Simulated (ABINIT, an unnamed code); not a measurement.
# CaF2 (Fluorite): G0W0 with ABINIT, start to end, part 2 of 2

Wanted: ground state, empty states, screening and self-energy for CaF2 (Fluorite).

ABINIT 10.8.3.22 (patched build); LDA and many-body steps on it, plane waves. Known limits of the many-body steps: not at the basis limit; coarse k mesh.

So far. Step 2 (Ground state): The gap is indirect, with the least direct gap 0.26 eV higher. Step 3 (Bands along the symmetry lines): The gap is 6.948 eV, as in the run before at this level.

## 4. Empty states on the mesh, 4×4×4 mesh, 35 bands

Level of this step: DFT, LDA, plane waves, norm-conserving pseudopotentials (ABINIT).

The sums over transitions need many empty states on a uniform mesh; this step solves for them.

The input, run.abi:

```
acell 3*1.0 Angstrom
rprim 
  0.000000000000 2.731000000000 2.731000000000
  2.731000000000 0.000000000000 2.731000000000
  2.731000000000 2.731000000000 -0.000000000000
ntypat 2
znucl 20 9
natom 3
typat 1 2 2
xred 
  0.000000000000 0.000000000000 0.000000000000
  0.250000000000 0.250000000000 0.250000000000
  0.750000000000 0.750000000000 0.750000000000
pp_dirpath "pseudos"
pseudos "Ca.upf, F.upf"
ecut 36
ngkpt 4 4 4
nshiftk 1
shiftk 0 0 0
kptopt 1
chksymbreak 0
iscf -2
irdden 1
istwfk *1
nband 35
nbdbuf 4
tolwfr 1e-09
nstep 60
prtvol 0
indata_prefix "in"
outdata_prefix "out"
tmpdata_prefix "tmp"
```

Command:

```sh
> abinit run.abi > log
```

Numbers of over 12 decimals in the logs are rounded to 6 here.

Log:

```text
.Version 10.8.3.22 of ABINIT. v10.8.2 released Aug 2026.

 Symmetries : space group Fm -3 m (#225); Bravais cF (face-center cubic)
[... echo of the input left out ...]
== DATASET  1 ==================================================================
-   mpi_nproc: 1, omp_nthreads: -1 (-1 if OMP is not activated)

--- !DatasetInfo
iteration_state: {dtset: 1, }
dimensions: {natom: 3, nkpt: 8, mband: 35, nsppol: 1, nspinor: 1, nspden: 1, mpw: 2874, }
cutoff_energies: {ecut:  36.0, pawecutdg:  -1.0, }
electrons: {nelect:   2.40000000E+01, charge:   0.00000000E+00, occopt:   1.00000000E+00, tsmear:   1.00000000E-02, }

 Real(R)+Recip(G) space primitive vectors, cartesian coordinates (Bohr,Bohr^-1):
 R(1)=  0.0000000  5.1608420  5.1608420  G(1)= -0.0968834  0.0968834  0.0968834
 R(2)=  5.1608420  0.0000000  5.1608420  G(2)=  0.0968834 -0.0968834  0.0968834
 R(3)=  5.1608420  5.1608420  0.0000000  G(3)=  0.0968834  0.0968834 -0.0968834
 Unit cell volume ucvol=  2.7491073E+02 bohr^3
 Angles (23,13,12)=  6.00000000E+01  6.00000000E+01  6.00000000E+01 degrees

 getcut: wavevector=  0.0000  0.0000  0.0000  ngfft=  40  40  40
         ecut(hartree)=     36.000   => boxcut(ratio)=   2.02912

--- Pseudopotential description ------------------------------------------------
- Ca Generated using ONCVPSP code by D. R. Hamann
- 20.00000  10.00000  180309                  znucl, zion, pspdat
12 -1012 2 -1 1724                            pspcod,pspxc,lmax,lloc,mmax
     nproj     2     2     2
  pspatm : epsatm=   12.51424511
         --- l  ekb(1:nproj) -->
             0   10.026170    0.975458
             1    2.942990    0.445396
             2   -3.490458   -1.115963
 pspatm: atomic psp has been read  and splines computed

- F Generated using ONCVPSP code by D. R. Hamann
-  9.00000   7.00000  201202                  znucl, zion, pspdat
12 -1012 2 -1 824                             pspcod,pspxc,lmax,lloc,mmax
     nproj     2     2     1
  pspatm : epsatm=    4.94580260
         --- l  ekb(1:nproj) -->
[...]
2   -2.364936
 pspatm: atomic psp has been read  and splines computed

--------------------------------------------------------------------------------

================================================================================
 prteigrs : about to open file out_EIG
 Non-SCF case, kpt    1 (  0.00000  0.00000  0.00000), residuals and eigenvalues=
  8.80E-11  2.04E-10  9.29E-10  2.16E-10  5.00E-10  6.31E-10  1.88E-10  2.07E-10
  1.68E-10  1.49E-10  9.42E-11  1.62E-10  1.34E-10  8.96E-11  1.24E-10  1.63E-10
  1.84E-10  8.31E-10  6.61E-11  9.67E-11  3.05E-10  8.53E-10  2.44E-10  3.08E-10
[...]
-1.2773E+00 -6.8833E-01 -6.5831E-01 -5.8570E-01 -5.8570E-01 -5.8570E-01
 -5.1568E-02 -5.1568E-02 -5.1568E-02  1.8025E-02  1.8025E-02  1.8025E-02
  2.8283E-01  3.6068E-01  3.6068E-01  4.3939E-01  4.3939E-01  4.3939E-01
  6.3485E-01  6.3485E-01  6.3485E-01  8.5000E-01  8.8703E-01  8.8703E-01
  9.5356E-01  9.5356E-01  9.5356E-01  1.0226E+00  1.0226E+00  1.0226E+00
  1.2444E+00  1.3213E+00  1.3213E+00  1.3213E+00  1.4446E+00
 prteigrs : prtvol=0 or 1, do not print more k-points.

--- !ResultsGS
iteration_state: {dtset: 1, }
comment   : Summary of ground state results
lattice_vectors:
- [  0.0000000,   5.1608420,   5.1608420, ]
- [  5.1608420,   0.0000000,   5.1608420, ]
- [  5.1608420,   5.1608420,  -0.0000000, ]
lattice_lengths: [   7.29853,    7.29853,    7.29853, ]
lattice_angles: [ 60.000,  60.000,  60.000, ] # degrees, (23, 13, 12)
lattice_volume:   2.7491073E+02
convergence: {deltae:  0.000E+00, res2:  0.000E+00, residm:  9.894E-10, diffor:  0.000E+00, }
etotal    :  -8.80996353E+01
entropy   :   0.00000000E+00
fermie    :   2.74869346E-02
cartesian_stress_tensor: null
pressure_GPa: null
xred      :
- [  0.0000E+00,   0.0000E+00,   0.0000E+00, Ca]
- [  2.5000E-01,   2.5000E-01,   2.5000E-01,  F]
- [  7.5000E-01,   7.5000E-01,   7.5000E-01,  F]
cartesian_forces: null
force_length_stats: {min: null, max: null, mean: null, }

 Integrated electronic density in atomic spheres:
 ------------------------------------------------
 Atom  Sphere_radius  Integrated_density
[...]
================================================================================

 ----iterations are completed or convergence reached----

 Mean square residual over all n,k,spin=   44.399E-11; max=  98.935E-11
 reduced coordinates (array xred) for    3 atoms
[...]
0.750000000000      0.750000000000      0.750000000000

 cartesian coordinates (angstrom) at end:
    1      0.000000     0.000000     0.000000
    2      1.365500     1.365500     1.365500
    3      4.096500     4.096500     4.096500
 length scales=  1.889726125908  1.889726125908  1.889726125908 bohr
              =  1.000000000000  1.000000000000  1.000000000000 angstroms
 prteigrs : about to open file out_EIG
 Eigenvalues (hartree) for nkpt=   8  k points:
 kpt#   1, nband= 35, wtk=  0.01563, kpt=  0.0000  0.0000  0.0000 (reduced coord)
[...]
0.43939    0.43939    0.63485    0.63485    0.63485    0.85000    0.88703    0.88703
   0.95356    0.95356    0.95356    1.02255    1.02255    1.02255    1.24435    1.32130
   1.32130    1.32130    1.44458
 prteigrs : prtvol=0 or 1, do not print more k-points.

== END DATASET(S) ==============================================================
================================================================================

 -outvars: echo values of variables after computation  --------
            nband          35
             nkpt           8
          spgroup         225
 [... the other variables as echoed above ...]

 Calculation completed.
```

Numbers from this step:

- gap: 6.948 eV
- k of the valence top: 0.5, 0.5, 0
- k of the conduction bottom: 0, 0, 0
- least direct gap: 7.206 eV
- k points computed: 8
- lowest point of the top converged band, above the valence top: 30.64 eV

On this mesh the gap is 6.948 eV.

## 5. Screening, 4×4×4 mesh, 31 bands, screening to 98 eV

The RPA dielectric matrix is built and inverted for each q.

This step: RPA screening on LDA, plane waves, norm-conserving pseudopotentials.

Edit run.abi of step 4 so:

```diff
@@ -21,10 +21,11 @@
 chksymbreak 0
-iscf -2
-irdden 1
 istwfk *1
-nband 35
-nbdbuf 4
-tolwfr 1e-09
-nstep 60
-prtvol 0
+occopt 1
+irdwfk 1
+optdriver 3
+nband 31
+ecuteps 3.6
+inclvkb 2
+awtr 1
+symchi 1
 indata_prefix "in"
```

Command:

```sh
> abinit run.abi > log
```

Log:

```text
.Version 10.8.3.22 of ABINIT. v10.8.2 released Aug 2026.

 Symmetries : space group Fm -3 m (#225); Bravais cF (face-center cubic)
[... echo of the input left out ...]
== DATASET  1 ==================================================================
-   mpi_nproc: 1, omp_nthreads: -1 (-1 if OMP is not activated)

--- !DatasetInfo
iteration_state: {dtset: 1, }
dimensions: {natom: 3, nkpt: 8, mband: 31, nsppol: 1, nspinor: 1, nspden: 1, mpw: 2874, }
cutoff_energies: {ecut:  36.0, pawecutdg:  -1.0, }
electrons: {nelect:   2.40000000E+01, charge:   0.00000000E+00, occopt:   1.00000000E+00, tsmear:   1.00000000E-02, }

 SCREENING: Calculation of the susceptibility and dielectric matrices

 Based on a program developped by R.W. Godby, V. Olevano, G. Onida, and L. Reining.
 Incorporated in ABINIT by V. Olevano, G.-M. Rignanese, and M. Torrent.
.Using double precision arithmetic ; gwpc =  8

[... cell and pseudopotentials left out ...]
--------------------------------------------------------------------------------

 ==== K-mesh for the wavefunctions ====
 Number of points in the irreducible wedge :     8
[... list of points left out ...]
 Together with 48 symmetry operations and time-reversal symmetry
 yields    64 points in the full Brillouin Zone.

 ==== Q-mesh for the screening function ====
 Number of points in the irreducible wedge :     8
[... list of points left out ...]
 Together with 48 symmetry operations and time-reversal symmetry
 yields    64 points in the full Brillouin Zone.

 setmesh: FFT mesh size selected  =    25x   25x   25
          total number of points  =        15625

 vcoul_init : cutoff-mode = AUXILIARY_FUNCTION
 q-points for optical limit:   1
     1)      0.000010    0.000020    0.000030

- screening: taking advantage of time-reversal symmetry
- Maximum band index for partially occupied states nbvw = 12
- Remaining bands to be divided among processors   nbcw = 19
- Number of bands treated by each node ~19

 Number of electrons calculated from density =   24.0000; Expected =   24.0000
 average of density, n =  0.087301
 r_s =    1.3984
 omega_plasma =   28.5013 [eV]

 calculating chi0 at frequencies [eV] :
  1    0.000000E+00    0.000000E+00
  2    0.000000E+00    2.850135E+01

--------------------------------------------------------------------------------
  q-point number  1        q = ( 0.000000, 0.000000, 0.000000) [r.l.u.]
--------------------------------------------------------------------------------
[... chi0 elements left out ...]
 For q-point:  0.000010 0.000020 0.000030
  dielectric constant =   2.2146
  dielectric constant without local fields =   2.3515

  Average fulfillment of the sum rule on Im[epsilon] for q-point    1 :     24.48  [%]
[... wings left out ...]
  q-point number  2        q = ( 0.250000, 0.000000, 0.000000) [r.l.u.]
--------------------------------------------------------------------------------
[... chi0 elements left out ...]
  Average fulfillment of the sum rule on Im[epsilon] for q-point    2 :     42.42  [%]

 [... 6 further q-points ...]
```

Numbers from this step:

```yaml
eps_infinity_with_local_fields_on_this_mesh_along_the_program_s_q_direction: 2.215
the_same_without_local_fields: 2.352
plasma_frequency: 28.50 eV
plane_waves_in_the_screening_matrix: 89
```

Local fields lower ε∞ by 6 %. On a Γ-centred mesh this coarse the value itself is usually too large, while a short band sum pulls it down.

## 6. Self-energy, 4×4×4 mesh, 31 bands, screening to 98 eV

The self-energy is evaluated for the states that the input lists, and the levels follow from it, in one-shot runs by the linearised quasiparticle equation.

This step: G0W0 on LDA, plane waves, norm-conserving pseudopotentials.

Edit run.abi of step 5 so:

```diff
@@ -24,8 +24,17 @@
 irdwfk 1
-optdriver 3
+optdriver 4
 nband 31
+gwcalctyp 0
+ecutsigx 36
+symsigma 1
+nkptgw 2
+kptgw 
+  0.5000000000 0.5000000000 0.0000000000
+  0.0000000000 0.0000000000 0.0000000000
+bdgw 
+  10 14
+  10 15
 ecuteps 3.6
-inclvkb 2
-awtr 1
-symchi 1
+irdscr 1
+ppmodel 1
 indata_prefix "in"
```

Command:

```sh
> abinit run.abi > log
```

Log:

```text
.Version 10.8.3.22 of ABINIT. v10.8.2 released Aug 2026.

 Symmetries : space group Fm -3 m (#225); Bravais cF (face-center cubic)
[... echo of the input left out ...]
== DATASET  1 ==================================================================
-   mpi_nproc: 1, omp_nthreads: -1 (-1 if OMP is not activated)

--- !DatasetInfo
iteration_state: {dtset: 1, }
dimensions: {natom: 3, nkpt: 8, mband: 31, nsppol: 1, nspinor: 1, nspden: 1, mpw: 2874, }
cutoff_energies: {ecut:  36.0, pawecutdg:  -1.0, }
electrons: {nelect:   2.40000000E+01, charge:   0.00000000E+00, occopt:   1.00000000E+00, tsmear:   1.00000000E-02, }

 SIGMA: Calculation of the GW corrections

 Based on a program developped by R.W. Godby, V. Olevano, G. Onida, and L. Reining.
 Incorporated in ABINIT by V. Olevano, G.-M. Rignanese, and M. Torrent.
.Using double precision arithmetic ; gwpc =  8

[... cell and pseudopotentials left out ...]
--------------------------------------------------------------------------------

 ==== K-mesh for the wavefunctions ====
 Number of points in the irreducible wedge :     8
[... list of points left out ...]
 Together with 48 symmetry operations and time-reversal symmetry
 yields    64 points in the full Brillouin Zone.

 ==== Q-mesh for screening function ====
 Number of points in the irreducible wedge :     8
[... list of points left out ...]
 Together with 48 symmetry operations and time-reversal symmetry
 yields    64 points in the full Brillouin Zone.

 vcoul_init : cutoff-mode = AUXILIARY_FUNCTION
 q-points for optical limit:   1
     1)      0.000010    0.000020    0.000030
 setmesh: FFT mesh size selected  =    40x   40x   40
          total number of points  =        64000

 Number of electrons calculated from density =   24.0000; Expected =   24.0000
 average of density, n =  0.087301
 r_s =    1.3984
 omega_plasma =   28.5013 [eV]

 === KS Band Gaps ===
  >>>> For spin  1
   Minimum direct gap =   7.2058 [eV], located at k-point      :   0.0000  0.0000  0.0000
   Fundamental gap    =   6.9483 [eV], Top of valence bands at :   0.5000  0.5000  0.0000
                                       Bottom of conduction at :   0.0000  0.0000  0.0000
 SIGMA fundamental parameters:
 PLASMON POLE MODEL  1
 number of plane-waves for SigmaX                 2741
 number of plane-waves for SigmaC and W             89
 number of plane-waves for wavefunctions          2741
 number of bands                                    31
 number of independent spin polarizations            1
 number of spinorial components                      1
 number of k-points in IBZ                           8
 number of q-points in IBZ                           8
 number of symmetry operations                      48
 number of k-points in BZ                           64
 number of q-points in BZ                           64
 number of frequencies for dSigma/dE                 9
 frequency step for dSigma/dE [eV]                0.25
 number of omega for Sigma on real axis              0
 max omega for Sigma on real axis  [eV]           0.00
 zcut for avoiding poles [eV]                     0.10

 EPSILON^-1 parameters (SCR file):
 dimension of the eps^-1 matrix on file             89
 dimension of the eps^-1 matrix used                89
 number of plane-waves for wavefunctions          2741
 number of bands                                    31
 number of q-points in IBZ                           8
 number of frequencies                               2
 number of real frequencies                          1
 number of imag frequencies                          1

 matrix elements of self-energy operator (all in [eV])

 Perturbative Calculation

--- !SelfEnergy_ee
iteration_state: {dtset: 1, }
kpoint     : [   0.500,    0.500,    0.000, ]
spin       : 1
KS_gap     :    7.900
QP_gap     :   12.987
Delta_QP_KS:    5.087
data: !SigmaeeData |
     Band     E0 <VxcDFT>   SigX SigC(E0)      Z dSigC/dE  Sig(E)    E-E0       E
       10   0.379 -22.250 -29.925   5.269   0.811  -0.234 -24.200  -1.951  -1.572
       11   0.379 -22.250 -29.925   5.269   0.811  -0.234 -24.200  -1.951  -1.572
       12   0.748 -22.832 -30.578   5.335   0.809  -0.237 -24.781  -1.949  -1.201
       13   8.648 -13.450  -7.309  -2.560   0.876  -0.141 -10.312   3.138  11.786
       14  10.204 -15.967  -8.353  -2.887   0.876  -0.142 -11.828   4.139  14.343

--- !SelfEnergy_ee
iteration_state: {dtset: 1, }
kpoint     : [   0.000,    0.000,    0.000, ]
spin       : 1
KS_gap     :    7.206
QP_gap     :   11.178
Delta_QP_KS:    3.972
data: !SigmaeeData |
     Band     E0 <VxcDFT>   SigX SigC(E0)      Z dSigC/dE  Sig(E)    E-E0       E
       10   0.490 -22.410 -30.152   5.290   0.810  -0.235 -24.396  -1.986  -1.495
       11   0.490 -22.410 -30.152   5.290   0.810  -0.235 -24.396  -1.986  -1.495
       12   0.490 -22.410 -30.152   5.290   0.810  -0.235 -24.396  -1.986  -1.495
       13   7.696 -10.137  -5.238  -2.669   0.891  -0.122  -8.150   1.987   9.683
       14   9.815 -14.791  -7.132  -3.010   0.878  -0.139 -10.711   4.080  13.894
       15   9.815 -14.791  -7.132  -3.010   0.878  -0.139 -10.711   4.080  13.895

== END DATASET(S) ==============================================================
================================================================================

 -outvars: echo values of variables after computation  --------
           etotal      0.0000000000E+00
            nband          31
             nkpt           8
          spgroup         225
 [... the other variables as echoed above ...]

 Calculation completed.
```

This step gave:

```yaml
g0w0_gap_on_the_points_computed: 10.88 eV
starting_gap_on_the_mesh: 6.948 eV
k_of_the_valence_top: 0.5, 0.5, 0
k_of_the_conduction_bottom: 0, 0, 0
z_at_the_valence_top: 0.809
z_at_the_conduction_bottom: 0.891
least_direct_g0w0_gap_on_the_computed_points: 11.18 eV
```

The gap on the mesh goes from 6.95 eV to 10.88 eV, a correction of +3.94 eV.

Limits: finite bands, cutoff and mesh; coarse k mesh. v1 is the top filled band, c1 the lowest empty one. The levels before and after the correction (eV, zero at the valence-band top of each column):

```csv
,conduction bottom,valence top
Kohn-Sham,6.95,0.00
G0W0,10.88,0.00
```

```csv
,level,energy (eV)
Kohn-Sham,(0.5 0.5 0) v3-v2,-0.369
Kohn-Sham,(0.5 0.5 0) v1,0.000
Kohn-Sham,(0.5 0.5 0) c1,7.900
Kohn-Sham,(0.5 0.5 0) c2,9.456
Kohn-Sham,Γ v3-v1,-0.257
Kohn-Sham,Γ c1,6.948
Kohn-Sham,Γ c2-c3,9.067
G0W0,(0.5 0.5 0) v3-v2,-0.371
G0W0,(0.5 0.5 0) v1,0.000
G0W0,(0.5 0.5 0) c1,12.987
G0W0,(0.5 0.5 0) c2,15.544
G0W0,Γ v3-v1,-0.294
G0W0,Γ c1,10.884
G0W0,Γ c2-c3,15.095
```

## 8. Outcome

| Property | Result |
| --- | --- |
| LDA gap | 6.95 eV, indirect |
| G0W0 gap on the mesh | 10.88 eV |
| GW settings | 4×4×4 mesh, 31 bands, screening to 98 eV, Godby-Needs plasmon pole |
| known limits | not at the basis limit; coarse k mesh |

In words: G0W0 moves the gap on the mesh from 6.95 eV to 10.88 eV (+3.94 eV), with Z of 0.81 and 0.89 at the edges. Local fields lower the RPA ε∞ on this mesh from 2.35 to 2.21; a Γ-centred mesh this coarse tends to raise both, most where the direct gap is narrow, while a short band sum lowers them. Only 2 of the mesh's irreducible points were corrected, so a valley elsewhere could overtake. The dearest step here is «bands along the symmetry lines». Bands and cutoff are finite, so the gap is not at the basis limit. The miss can reach some tenths of an eV and take either sign; the mesh is an error of its own. In the G0W0 run levels were corrected at 2 k points alone, so a gap called «on the mesh» is the least over those, and an edge elsewhere would be missed. The 4×4×4 mesh is coarse for this cell, which bears on the long-range parts of exchange and screening.

[Paths, hosts, dates, memory and timing lines, banners, echoed tables and standing remarks are left out of the program output.]

[Logs are printed without paths, hosts, clocks, repeated set-up lines and the standing remarks that a program may print on its own settings, such as how far it seeks lower states.]

[Runs of the session that timed out or met a known fault of the program may be left out.]

[Hosts, paths, dates, database ids (printed as entryN), source tags and the programs' standing remarks are cut or masked in the printed files.]

[G0W0 gaps are taken among the corrected bands and points alone; a level outside them can change the order at an edge.]

[Where the unnamed code stands beside ABINIT at settings called matched, ABINIT's density can come from a denser mesh and the files from another edition; pairs whose starting gaps differed by over 0.03 eV were left out, so agreement reads better than it is.]
